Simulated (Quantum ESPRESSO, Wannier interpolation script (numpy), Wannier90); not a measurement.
# Cs: Hall response at cheaper and tighter settings, part 2 of 2

Aim: repeat the whole chain for Cs with tighter settings, and see what each step buys.

Quantum ESPRESSO and Wannier90; PBE, plane waves, spinors with spin–orbit coupling; Wannier interpolation.

So far. Step 7 (SCF on spinors, Quantum ESPRESSO): The run, held to time reversal, converged; its Fermi energy lies at 2.00 eV on this program's zero. Step 7 (SCF on spinors, Quantum ESPRESSO): Against the run before, the free energy moves by -50 meV an atom.

### Step 10. The state with spin–orbit coupling, Quantum ESPRESSO

Level of this step: PBE plane-wave DFT on spinors with spin-orbit coupling, PseudoDojo norm-conserving fully relativistic potentials (Quantum ESPRESSO).

The chain is run anew with the cutoff, the self-consistent mesh, the Wannier mesh and the top of the frozen window raised together, so their effects aren't told apart.

Contents of scf.in:

```
&control
  calculation = 'scf', prefix = 'w', outdir = './tmp', pseudo_dir = './pseudo'
/
&system
  ibrav = 0, nat = 1, ntyp = 1
  ecutwfc = 50
  occupations = 'smearing', smearing = 'fd', degauss = 0.003675
  nbnd = 19
  noncolin = .true., lspinorb = .true.
/
&electrons
  conv_thr = 1e-09, mixing_beta = 0.4, mixing_mode = 'plain', electron_maxstep = 100
/
CELL_PARAMETERS angstrom
 0.00000000 3.94833574 3.94833574
 3.94833574 0.00000000 3.94833574
 3.94833574 3.94833574 0.00000000
ATOMIC_SPECIES
 Cs 1.0 Cs.upf
ATOMIC_POSITIONS crystal
 Cs 0.00000000 0.00000000 0.00000000
K_POINTS automatic
 6 6 6 0 0 0
```

Launch:

```
> OMP_NUM_THREADS=1 mpirun -n 4 pw.x -nk 4 -in scf.in > scf.out
```

What it wrote:

```text
[excerpt: banner, timings and solver notes left out]
[banner, memory and clock lines left out]
     bravais-lattice index     =            0
     lattice parameter (alat)  =      10.5518  a.u.
     unit-cell volume          =     830.7471 (a.u.)^3
     number of atoms/cell      =            1
     number of atomic types    =            1
     number of electrons       =         9.00
     number of Kohn-Sham states=           19
[...]
The total energy is F=E-TS. E is the sum of the following terms:
     one-electron contribution =     -18.60046042 Ry
     hartree contribution      =      10.38839533 Ry
     xc contribution           =     -13.68370392 Ry
     ewald contribution        =     -24.88675990 Ry
     convergence has been achieved in   7 iterations
     XML data file, charge density, pseudopotentials, collected wavefunctions
                                        0.00s GPU  (     221 calls)
                                        0.00s GPU  (     221 calls)
[key lines of the parts left out:]
!    total energy              =     -46.78355400 Ry
the Fermi energy is     1.9396 ev
```

Run time: 14 s. Hardware: 4 MPI ranks of Arm Neoverse V2, shared host; 57 s of CPU time.

Read from the output:

| Item | Value |
| --- | --- |
| Fermi energy | 1.940 eV |

The run, held to time reversal, converged; its Fermi energy lies at 1.94 eV on this program's zero.

Against the run before, the free energy moves by 28 meV an atom.

### Step 11. Wannier90

Wannier90 is run for this member, with no localisation steps.

Contents of w.win:

```
num_wann = 8
num_bands = 18
exclude_bands = 1-8
dis_win_max = 6.36
dis_froz_max = 3.83
dis_num_iter = 100
dis_conv_tol = 1e-7
dis_mix_ratio = 0.8
num_iter = 0
conv_tol = 1e-6
conv_window = 4
num_print_cycles = 50
guiding_centres = true
spinors = true
spn_formatted = true
write_u_matrices = true
begin projections
f=0.000000,0.000000,0.000000:s;p
end projections
begin unit_cell_cart
ang
 0.00000000 3.94833574 3.94833574
 3.94833574 0.00000000 3.94833574
 3.94833574 3.94833574 0.00000000
end unit_cell_cart
begin atoms_frac
Cs 0.00000000 0.00000000 0.00000000
end atoms_frac
mp_grid = 4 4 4
begin kpoints
 0.0000000000 0.0000000000 0.0000000000
 0.0000000000 0.0000000000 0.2500000000
 0.0000000000 0.0000000000 0.5000000000
 ... (the rest of the uniform mesh)
end kpoints
```

Launch:

```
> OMP_NUM_THREADS=1 mpirun -n 4 wannier90.x w > wannier90.out
```

What it wrote:

```text
[excerpt: banners, tables of k-points and intermediate centres left out]
                                    SYSTEM
                                    ------
                              Lattice Vectors (Ang)
                    a_1     0.000000   3.948336   3.948336
                    a_2     3.948336   0.000000   3.948336
                    a_3     3.948336   3.948336   0.000000
                   Unit Cell Volume:     123.10402  (Ang^3)
                        Reciprocal-Space Vectors (Ang^-1)
                    b_1    -0.795675   0.795675   0.795675
[...]
 All done: wannier90 exiting
```

Wannier90's subspace iteration was stopped at its cap, which is common practice; the check of the interpolation is the first test of the model.

Read from the output:

```yaml
gauge_invariant_spread: 42.05 Å²
diagonal_spread: 104.1 Å²
off_diagonal_spread: 87.95 Å²
total_spread: 234.1 Å²
```

Interpolated by postw90 (geninterp) along a path through the zone, the model misses the run's bands near the Fermi energy by 160 meV r.m.s. (607 meV at most).

### Step 12. Berry-phase sums

The same sums are made on Wannier90's model.

Contents of berry.in:

```
seed = w
model = wannier90
reduce_mesh = true
fermi_energy = 1.93962
temperature = 100
threads = 4
electrons = 1
meshes = 20 20 20  44 44 44  68 68 68
outer_window = 0.16 6.36
frozen_window = 0.16 3.83
broadening = 0.1
```

Launch:

```
> python berry.py berry.in
```

What it wrote:

```text
Wannier interpolation of Berry-phase quantities

 bands 18, functions 8, k-points 64 (4 4 4), neighbours 8
 states in the outer window: 12 to 16; frozen: 2 to 6
 subspace: Omega_I = 42.0530 A^2 [...]; least singular value of the projections 6.44e-11; [...]; share on the trial orbitals 0.6606
 total spread 234.1412 A^2
   n      centre (A)                     spread (A^2)
   1    0.0000    0.0000    0.0000    12.2294
   2    0.0000    0.0000    0.0000    12.2294
   3   -0.0029    0.3456    0.0402    34.3240
   4    0.1064    0.1214    0.4050    36.0373
   5   -0.0995    0.0903    0.0440    34.5592
   6    0.0495   -0.2884    0.2421    36.6433
[...]
sums are averaged over 96 operations of the point group (48 with time reversal)
 Fermi level of the model for 1 electrons at 100 K: 1.8874 eV (-52 meV from the typed one)
 model ready after 0 s

 anomalous Hall conductivity at the Fermi level (S/cm)
   mesh            T = 0: yz          zx          xy    |  T: yz          zx          xy       seconds   points summed
   20   20   20          0.0         0.0         0.0  |         0.0         0.0         0.0       0.3      8000
   44   44   44          0.0         0.0         0.0  |         0.0         0.0         0.0       0.2      3584
   68   68   68          0.0         0.0         0.0  |         0.0         0.0         0.0       0.4     10560
 mesh 20 20 20: spin Hall z:xy x:yz y:zx      41.4      41.4      41.4; orbital      -3.0      -3.0      -3.0; Nernst   0.000   0.000   0.000
 mesh 44 44 44: spin Hall z:xy x:yz y:zx       1.8       1.8       1.8; orbital     -16.6     -16.6     -16.6; Nernst   0.000   0.000   0.000
 mesh 68 68 68: spin Hall z:xy x:yz y:zx      20.0      20.0      20.0; orbital     -12.0     -12.0     -12.0; Nernst   0.000   0.000   0.000
 largest part removed by the averaging on the shifted mesh 20 20 20 (noise of model and mesh): ahc 10, shc 110, ohc 28

 at the Fermi level, T = 100 K: states below 1.000, density of states 0.926 /eV a cell
[...]
plasma energies xx yy zz (eV):    3.733    3.733    3.733
[...]
spin Hall conductivity ((hbar/e) S/cm); rows current, columns field
   x         0.0        0.0        0.0
             0.0        0.0       20.0
             0.0      -20.0        0.0
   y         0.0        0.0      -20.0
             0.0        0.0        0.0
            20.0        0.0        0.0
   z         0.0       20.0        0.0
           -20.0        0.0        0.0
             0.0        0.0        0.0
 orbital (atom-centred) Hall conductivity ((hbar/e) S/cm); rows current, columns field
   x         0.0        0.0        0.0
             0.0        0.0      -12.0
             0.0       12.0        0.0
   y         0.0        0.0       12.0
             0.0        0.0        0.0
           -12.0        0.0        0.0
   z         0.0      -12.0        0.0
            12.0        0.0        0.0
             0.0        0.0        0.0
[...]
done after 1 s
```

It took 1.6 s on 4 threads; peak memory 0.09 GiB; 3.6 s of CPU time.

The model misses the run's bands near the Fermi energy by more than 50 meV r.m.s. or 400 meV, so its sums are not taken as properties.

This step gave:

| Item | Value |
| --- | --- |
| least singular value of the projections | 6.44e-11 |
| miss along the path near the Fermi energy, r.m.s. | 0.1601 eV |
| miss along the path near the Fermi energy, largest | 0.6066 eV |

### Step 13. What came out

```
comparison : none obtained
```

**Reading.** Fewer than two runs gave values that stand (517 eV, SCF 4×4×4, Wannier 3×3×3: the model missed its limits, 585 eV, SCF 5×5×5, Wannier 3×3×3: the model missed its limits and 680.3 eV, SCF 6×6×6, Wannier 4×4×4: the model missed its limits), so the series gives no comparison.

[Logs and program files are shortened in this print: banners, set-up blocks, solver, clock and traceback lines can be left out without a mark of their own.]

[Logs are printed without paths, hosts, clocks, repeated set-up lines and the standing remarks that a program may print on its own settings, such as how far it seeks lower states.]

[Hosts, paths, dates, database ids (printed as entryN), source tags and the programs' standing remarks are cut or masked in the printed files.]

[Where a cell is said to come from a database of computed structures, the database is the Materials Project.]

[Lattice constants of own cells that a recipe calls measured were typed without a cited source.]

[This study's Quantum ESPRESSO runs used version 7.5.]
